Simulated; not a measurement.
**The complex Mg_Al-H in AlN (P6_3mc) at charge 0**

One charge state (0) of a complex in AlN (P6_3mc), run in a cell of 72 host atoms with 1 Mg put on a site of the host and 1 H added.

Calculated with an electronic-structure code; plane-wave PAW DFT, LDA; relaxation and single points of a defect supercell.

### Step 1. The starting structure

The cell holds 73 atoms: 35 Al, 36 N, 1 Mg and 1 H. Cell: a = 9.266 Å, b = 9.266 Å, c = 9.887 Å, α = 90.0°, β = 90.0°, γ = 120.0°. It derives from AlN (space group P6_3mc). Nearest the centre at fractional (0.222, 0.444, 0.440): N12 at 0.00 Å, H73 at 1.02 Å, Al2 at 1.88 Å, Mg34 at 1.88 Å, Al10 at 1.88 Å, Al9 at 1.89 Å, N7 at 3.05 Å, N39 at 3.05 Å.

Structure file:

```xyz
73
Lattice="9.2663 0.0000 0.0000 -4.6332 8.0249 0.0000 0.0000 0.0000 9.8865" Properties=species:S:1:pos:R:3 pbc="T T T"
Al    1.5444    0.8917    2.4568
Al    0.0000    1.7833    4.9285
N     0.0000    1.7833    1.8735
N     1.5444    0.8917    4.3451
Al    1.5444    0.8917    7.4001
Al    0.0000    1.7833    9.8718
N     0.0000    1.7833    6.8167
N     1.5444    0.8917    9.2884
Al    0.0000    3.5666    2.4568
Al   -1.5444    4.4583    4.9285
N    -1.5444    4.4583    1.8735
N     0.0000    3.5666    4.3451
Al    0.0000    3.5666    7.4001
Al   -1.5444    4.4583    9.8718
N    -1.5444    4.4583    6.8167
N     0.0000    3.5666    9.2884
Al   -1.5444    6.2416    2.4568
Al   -3.0888    7.1332    4.9285
N    -3.0888    7.1332    1.8735
N    -1.5444    6.2416    4.3451
Al   -1.5444    6.2416    7.4001
Al   -3.0888    7.1332    9.8718
N    -3.0888    7.1332    6.8167
N    -1.5444    6.2416    9.2884
Al    4.6332    0.8917    2.4568
Al    3.0888    1.7833    4.9285
N     3.0888    1.7833    1.8735
N     4.6332    0.8917    4.3451
Al    4.6332    0.8917    7.4001
Al    3.0888    1.7833    9.8718
N     3.0888    1.7833    6.8167
N     4.6332    0.8917    9.2884
Al    3.0888    3.5666    2.4568
Mg    1.5444    4.4583    4.9285
N     1.5444    4.4583    1.8735
N     3.0888    3.5666    4.3451
Al    3.0888    3.5666    7.4001
Al    1.5444    4.4583    9.8718
N     1.5444    4.4583    6.8167
N     3.0888    3.5666    9.2884
Al    1.5444    6.2416    2.4568
Al    0.0000    7.1332    4.9285
N     0.0000    7.1332    1.8735
N     1.5444    6.2416    4.3451
Al    1.5444    6.2416    7.4001
Al    0.0000    7.1332    9.8718
N     0.0000    7.1332    6.8167
N     1.5444    6.2416    9.2884
Al    7.7219    0.8917    2.4568
Al    6.1775    1.7833    4.9285
N     6.1775    1.7833    1.8735
N     7.7219    0.8917    4.3451
Al    7.7219    0.8917    7.4001
Al    6.1775    1.7833    9.8718
N     6.1775    1.7833    6.8167
N     7.7219    0.8917    9.2884
Al    6.1775    3.5666    2.4568
Al    4.6332    4.4583    4.9285
N     4.6332    4.4583    1.8735
N     6.1775    3.5666    4.3451
Al    6.1775    3.5666    7.4001
Al    4.6332    4.4583    9.8718
N     4.6332    4.4583    6.8167
N     6.1775    3.5666    9.2884
Al    4.6332    6.2416    2.4568
Al    3.0888    7.1332    4.9285
N     3.0888    7.1332    1.8735
N     4.6332    6.2416    4.3451
Al    4.6332    6.2416    7.4001
Al    3.0888    7.1332    9.8718
N     3.0888    7.1332    6.8167
N     4.6332    6.2416    9.2884
H    -0.8410    3.0811    4.0275
```

Known beforehand: the electronic dielectric constant, (4.50, 4.50, 4.73), and the static one, (8.21, 8.21, 9.77), from a response run on this crystal (DFPT, PBEsol) at that run's own cell.

The cell's shortest repeat is 9.3 Å.

### Step 2. Relaxing the atoms, LDA

Each atom starts 0.05 Å or so off its site in a random direction: a symmetric start keeps its symmetry, and would miss off-centre moves and Jahn–Teller distortions. Forces are taken at the zone centre alone.

q0.relax_smeared/input.yaml

```yaml
crystal:
  lattice:
    - [3.08877114, 0.0, 0.0]
    - [-1.54438557, 2.67495427, 0.0]
    - [0.0, 0.0, 4.94327145]
  atoms:
    - { symbol: Al, position: [0.66666667, 0.33333333, 0.49700755] }
    - { symbol: Al, position: [0.33333333, 0.66666667, 0.99700755] }
    - { symbol: "N", position: [0.33333333, 0.66666667, 0.37899245] }
    - { symbol: "N", position: [0.66666667, 0.33333333, 0.87899245] }
  supercell: [3, 3, 2]
  defects:
    - { substitution: { at: 33, symbol: Mg } }
    - { interstitial: { symbol: H, position: [0.101212, 0.38394, 0.407372] } }
basis:
  ecutwfc: 420
  xc_grid: 2
hamiltonian:
  xc: lda
kpoints:
  mp_grid: { grid: [1, 1, 1] }
scf:
  occupations: { method: fermi_dirac, width: 0.01 }
  max_iter: 100
output:
  forces: true
  charged_corrections:
    epsilon: [4.5, 4.5, 4.73]
    static_epsilon: [8.21, 8.21, 9.77]
    defect_position: [0.222222, 0.444444, 0.4395]
relax:
  f_tol: 0.01
  max_steps: 80
  random_displacement: { amplitude: 0.05, seed: 7 }
checkpoint:
  write: "../q0.relax_smeared.run"
  compress: false
  write_wavefunctions: true
  write_every: 100000
```

Launch:

```
dft run input.yaml --threads 4 --pin off --max-ram 7536MiB --backend cpu --events-out ev --progress --plain --runs-dir out
```

Numbers of over 12 decimals in the logs are rounded to 6 here.

Log:

```text
[... repeated set-up lines and file paths are left out, and long positions are rounded to six places ...]
Engine: dft, x86_64-unknown-linux-gnu
Pseudopotentials: kind: paw
Pseudopotential: Al, paw, valence charge 3, recommended cutoff 420 eV (normal), Al.paw
Pseudopotential: N, paw, valence charge 5, recommended cutoff 420 eV (normal), N.paw
Pseudopotential: Mg, paw, valence charge 10, recommended cutoff 420 eV (normal), Mg.paw
Pseudopotential: H, paw, valence charge 1, recommended cutoff 420 eV (normal), H.paw
Functional definition: SPW92
  exchange = slater_x
  correlation = pw_c
Crystal: 73 atoms, lattice volume = 735.172 Å³
Basis set: ecut = 420 eV, 14445 PW (Γ), exchange–correlation on 128×128×144 points (8 copies of the dense FFT grid, shifted against one another)
Bands: 221, of which v1, the nominal top of the filled ones, is band 148 counted from 1 (147 counted from 0)
Symmetry: 1 space group operations
k-points: 1
Non-local potential: Al, projectors of the file, l = 0: 2, l = 1: 2, l = 2: 1
Non-local potential: N, projectors of the file, l = 0: 2, l = 1: 2, l = 2: 1
Non-local potential: Mg, projectors of the file, l = 0: 3, l = 1: 2, l = 2: 1
Non-local potential: H, projectors of the file, l = 0: 2, l = 1: 1
PAW form: soft (Blöchl's): semilocal exchange-correlation on the pseudo side does not see the compensation charge
PAW frozen core: Al, regenerated for the run's functional, and the local potential with it (the file was generated under x = pbe(κ = 0.804, μ = 0.219515), c = pbe(β = 0.066725))
PAW frozen core: N, regenerated for the run's functional, and the local potential with it (the file was generated under x = pbe(κ = 0.804, μ = 0.219515), c = pbe(β = 0.066725))
PAW frozen core: Mg, regenerated for the run's functional, and the local potential with it (the file was generated under x = pbe(κ = 0.804, μ = 0.219515), c = pbe(β = 0.066725))
PAW one-centre angular grid: Al, 110 points (default); XC on 64 Gauss nodes
PAW one-centre angular grid: N, 110 points (default); XC on 64 Gauss nodes
PAW one-centre angular grid: Mg, 110 points (default); XC on 64 Gauss nodes
PAW one-centre angular grid: H, 110 points (default); XC on 64 Gauss nodes
Initial density: superposition of atomic densities (neutral atoms: chi_scale 0, normalization atom), corrected by the library's trained network
Initial wavefunctions: pseudopotential atomic-orbital guess
Functional: x = slater, c = lda
SCF iter   1: F=—  HF=-33429.963805 eV  |F-HF|=—  |Δ(HF+E_count)|=         —  Δρ=6.87e-3  dr2=3.98e-1  ethr=1.77e-3  ⟨swp⟩=6.0  Hψ=1013  notcnv=0  defer=27
preconditioner: auto → Resta (q_TF=auto, 2.344 Å⁻¹)  ε∞=4.2  [insulator: Δε(μ)=3.844 eV  Ē_g=13.066 eV  σ=0.010 eV  W_gap=1.00  n_scr=156 (ndim 8)  ℏωp=23.2 eV  f_vac=0.000  D(μ)=0.00/eV (n_scr^D=0)  ε∞_Penn≈4.2]
SCF iter   2: F=—  HF=-33429.836378 eV  |F-HF|=—  |Δ(HF+E_count)|=   1.27e-1  Δρ=2.92e-3  dr2=5.51e-2  ethr=1.34e-4  ⟨swp⟩=2.0  Hψ=367  notcnv=0  defer=69
SCF iter   3: F=—  HF=-33429.816470 eV  |F-HF|=—  |Δ(HF+E_count)|=   1.99e-2  Δρ=9.15e-4  dr2=7.00e-3  ethr=1.86e-5  ⟨swp⟩=3.0  Hψ=304  notcnv=0  defer=69
SCF iter   4: F=—  HF=-33429.813736 eV  |F-HF|=—  |Δ(HF+E_count)|=   2.73e-3  Δρ=2.20e-4  dr2=3.32e-4  ethr=2.37e-6  ⟨swp⟩=2.0  Hψ=300  notcnv=0  defer=69
SCF iter   5: F=—  HF=-33429.814325 eV  |F-HF|=—  |Δ(HF+E_count)|=   5.89e-4  Δρ=1.14e-4  dr2=1.00e-4  ethr=1.12e-7  ⟨swp⟩=2.0  Hψ=362  notcnv=0  defer=69
SCF iter   6: F=—  HF=-33429.814299 eV  |F-HF|=—  |Δ(HF+E_count)|=   2.61e-5  Δρ=2.27e-5  dr2=2.94e-6  ethr=3.39e-8  ⟨swp⟩=2.0  Hψ=296  notcnv=0  defer=69
SCF iter   7: F=-33429.814299 eV  HF=-33429.814299 eV  |F-HF|=1.44e-7  |Δ(HF+E_count)|=   6.31e-7  Δρ=5.58e-6  dr2=2.37e-7  ethr=8.45e-10  ⟨swp⟩=4.0  Hψ=598  notcnv=0
SCF 1 converged in 7 iterations: F = -33429.814299 eV  dr2 = 2.37e-7
  greatest PAW one-centre occupation: 1.002 electrons in one spin orbital (limit 2), on the Mg atom at site 33 (counted from 0), in its partial waves of l = 1
relax step   1: F+E_penalty+E_count = -33429.81429865 eV  Δ(F+E_penalty+E_count) = +0.000e0 eV  max|allowed force component| = 3.976e0 eV/Å  Δτ_max = 0.0000 Å  (7 SCF iters, dr2 threshold 2.50e-6 eV, accepted)
[... the SCF cycles and remarks between the steps are left out from here to the last step ...]
relax step   2: F+E_penalty+E_count = -33432.57848264 eV  Δ(F+E_penalty+E_count) = -2.764e0 eV  max|allowed force component| = 1.795e0 eV/Å  Δτ_max = 0.1443 Å  (6 SCF iters, dr2 threshold 1.00e-4 eV, accepted)
relax step   3: F+E_penalty+E_count = -33433.55476032 eV  Δ(F+E_penalty+E_count) = -9.763e-1 eV  max|allowed force component| = 2.078e0 eV/Å  Δτ_max = 0.2000 Å  (6 SCF iters, dr2 threshold 1.00e-4 eV, accepted)
relax step   4: F+E_penalty+E_count = -33433.61540357 eV  Δ(F+E_penalty+E_count) = -6.064e-2 eV  max|allowed force component| = 7.115e-1 eV/Å  Δτ_max = 0.1045 Å  (5 SCF iters, dr2 threshold 1.00e-4 eV, accepted)
relax step   5: F+E_penalty+E_count = -33433.64081813 eV  Δ(F+E_penalty+E_count) = -2.541e-2 eV  max|allowed force component| = 1.302e-1 eV/Å  Δτ_max = 0.0536 Å  (4 SCF iters, dr2 threshold 5.94e-5 eV, accepted)
relax step   6: F+E_penalty+E_count = -33433.64264838 eV  Δ(F+E_penalty+E_count) = -1.830e-3 eV  max|allowed force component| = 2.118e-2 eV/Å  Δτ_max = 0.0192 Å  (5 SCF iters, dr2 threshold 1.06e-6 eV, accepted)
SCF iter   1: F=—  HF=-33433.642106 eV  |F-HF|=—  |Δ(HF+E_count)|=         —  Δρ=1.16e-4  dr2=8.50e-5  ethr=6.60e-7  ⟨swp⟩=4.0  Hψ=510  notcnv=0  defer=69
SCF iter   2: F=—  HF=-33433.642757 eV  |F-HF|=—  |Δ(HF+E_count)|=   6.51e-4  Δρ=5.90e-5  dr2=2.05e-5  ethr=2.87e-8  ⟨swp⟩=2.0  Hψ=322  notcnv=0  defer=69
SCF iter   3: F=—  HF=-33433.642751 eV  |F-HF|=—  |Δ(HF+E_count)|=   5.96e-6  Δρ=1.98e-5  dr2=2.47e-6  ethr=6.94e-9  ⟨swp⟩=2.0  Hψ=299  notcnv=0  defer=69
SCF iter   4: F=-33433.642751 eV  HF=-33433.642751 eV  |F-HF|=3.76e-8  |Δ(HF+E_count)|=   6.12e-7  Δρ=3.83e-6  dr2=9.33e-8  ethr=3.38e-11  ⟨swp⟩=4.0  Hψ=806  notcnv=0
SCF 7 converged in 4 iterations: F = -33433.642751 eV  dr2 = 9.33e-8
relax step   7: F+E_penalty+E_count = -33433.64275076 eV  Δ(F+E_penalty+E_count) = -1.024e-4 eV  max|allowed force component| = 4.462e-3 eV/Å  Δτ_max = 0.0030 Å  (4 SCF iters, accepted)
NSCF: frozen V_eff on 1 k-points
the band table was solved once a step of the walk had ended and its energy, with any forces and stress, was formed, with the checks that follow a solve (1119 applications of the Hamiltonian). They found nothing against the state; [...]
SCF converged after 4 iterations
Free energy (F): -33433.642751 eV
Harris-Foulkes:  -33433.642751 eV  (|F-HF|=3.76e-8)
Internal energy: -33433.642751 eV  (E = F + TS)
E sigma→0 (E₀):  -33433.642751 eV
Fermi energy:    9.407496 eV
--- Per-component energies (eV) ---
  E_band       = 229.677371
  E_kinetic    = 5842.253872
  E_local      = -9852.717168  (includes V_loc(G=0)·N_el)
  E_nonlocal   = 2160.382493
  E_hartree    = 3453.100315
  E_xc         = -3632.175500
  E_vxc        = -3908.737951  (∫ρ·V_xc dr)
  E_paw        = -20066.003835  (= ΣΔE_a)
  E_vpaw       = -917.705813  (= ΣTr[D̂ρ^β])
  E_aug_tail   = 0.002073  (compensation charges beyond the density's cutoff)
  E_ewald      = -11343.467144
  E_core_change = 4.982143  (= ΣΔE_core)
  E_smearing   = -0.000000  (= −TS)
  E_closure    = 0.000000  (closes the sum)
  Σ components = -33433.642751   (vs F -33433.642751, Δ=0.00e0)
--- Forces (eV/Å), atoms counted from 1 ---
  atom   1  Al    -0.00038230     0.00018472    -0.00060419
  atom   2  Al    -0.00085734     0.00050664    -0.00198903
  atom   3  N      0.00030040    -0.00052795    -0.00004056
  [... 3 atoms left out ...]
  atom   7  N     -0.00007551     0.00010550     0.00011509
  [... 1 atom left out ...]
  atom   9  Al    -0.00037371    -0.00017374     0.00228774
  atom  10  Al    -0.00000376    -0.00091634    -0.00196692
  [... 1 atom left out ...]
  atom  12  N     -0.00000804     0.00007310     0.00446158
  [... 2 atoms left out ...]
  atom  15  N      0.00005937    -0.00007181     0.00007152
  [... 18 atoms left out ...]
  atom  34  Mg    -0.00042944     0.00009732    -0.00389306
  [... 4 atoms left out ...]
  atom  39  N      0.00135821     0.00067499     0.00003991
  [... 33 atoms left out ...]
  atom  73  H     -0.00210765    -0.00143309    -0.00120460
  max |Σ_I F_I| component: 1.40e-5 eV/Å
--- Band table (eV) ---
  k-point 0: bands = ["-64.7109", "-32.1929", "-32.1349", "-32.1246", [... 213 left out ...] "17.7192", "17.8557", "18.2084", "18.2474"]
--- Relaxed structure (7 steps of the walk, 7 accepted, 0 SCFs on fresh bases) ---
  F+E_penalty+E_count = -33433.64275076 eV   max|allowed force component| = 4.462e-3 eV/Å
  atoms:
    - { symbol: Al, position: [0.224003, 0.111118, 0.248007] }
    - { symbol: Al, position: [0.109398, 0.209800, 0.505062] }
    - { symbol: N, position: [0.111726, 0.220669, 0.188525] }
    [... 3 atoms left out ...]
    - { symbol: N, position: [0.112041, 0.221652, 0.693009] }
    [... 1 atom left out ...]
    - { symbol: Al, position: [0.225676, 0.445776, 0.233107] }
    - { symbol: Al, position: [0.109399, 0.565478, 0.505064] }
    [... 1 atom left out ...]
    - { symbol: N, position: [0.191679, 0.428779, 0.429223] }
    [... 2 atoms left out ...]
    - { symbol: N, position: [0.112040, 0.556266, 0.693010] }
    [... 18 atoms left out ...]
    - { symbol: Mg, position: [0.441833, 0.553854, 0.495426] }
    [... 4 atoms left out ...]
    - { symbol: N, position: [0.441602, 0.553741, 0.701303] }
    [... 33 atoms left out ...]
    - { symbol: H, position: [0.067763, 0.366829, 0.397949] }
```

It took 8.6 s on 4 threads of AMD EPYC 9R45, shared host; peak memory 0.86 GiB.

Step by step:

```
step  energy less that of the first step (eV)  largest force component (eV/Å)
   1                                   0.0000                          3.9761
   2                                  -2.7642                          1.7951
   3                                  -3.7405                          2.0779
   4                                  -3.8011                          0.7115
   5                                  -3.8265                          0.1302
   6                                  -3.8283                          0.0212
   7                                  -3.8285                          0.0045
```

The atoms that moved most (Å, from the sites as typed, ahead of the random displacement, the mean shift of all atoms taken out):

```
atom      dx      dy      dz  length
 H73  -0.233  -0.135  -0.094   0.285
 N12  -0.213  -0.123  -0.102   0.266
 Al9   0.023   0.013  -0.153   0.155
Al10  -0.064   0.082   0.064   0.123
 Al2   0.039  -0.097   0.064   0.123
 N39  -0.020  -0.012   0.116   0.119
 N44  -0.010   0.102  -0.041   0.110
 N36   0.083  -0.059  -0.041   0.110
```

The largest force component ends at 0.0045 eV/Å, within the tolerance of 0.01 eV/Å. The energy fell by 3.83 eV, counted from the randomly displaced start.

The atoms nearest to the centre after the run:

```
atom  distance (Å)
 N12         0.265
 H73         1.306
Mg34         1.847
Al10         1.986
 Al2         1.992
 Al9         2.041
 N11         3.059
  N3         3.063
 N60         3.065
 N35         3.066
 N52         3.068
 N15         3.075
  N7         3.079
 N20         3.099
Al13         3.103
  N4         3.107
```

Neighbours of the added atoms: H73: N12 1.04, Al10 1.99, Al2 1.99 Å.

[end of part 1 of 2]

[Logs are printed without paths, hosts, clocks, repeated set-up lines and the standing remarks that a program may print on its own settings, such as how far it seeks lower states.]

[Hosts, paths, dates, database ids (printed as entryN), source tags and the programs' standing remarks are cut or masked in the printed files.]

[A defect's name tells the site on which it was built; relaxed atoms can leave that site.]

[For some hosts the program warned that the k-mesh of the response run may be too coarse for force constants and the static dielectric constant; such warnings are not shown here.]
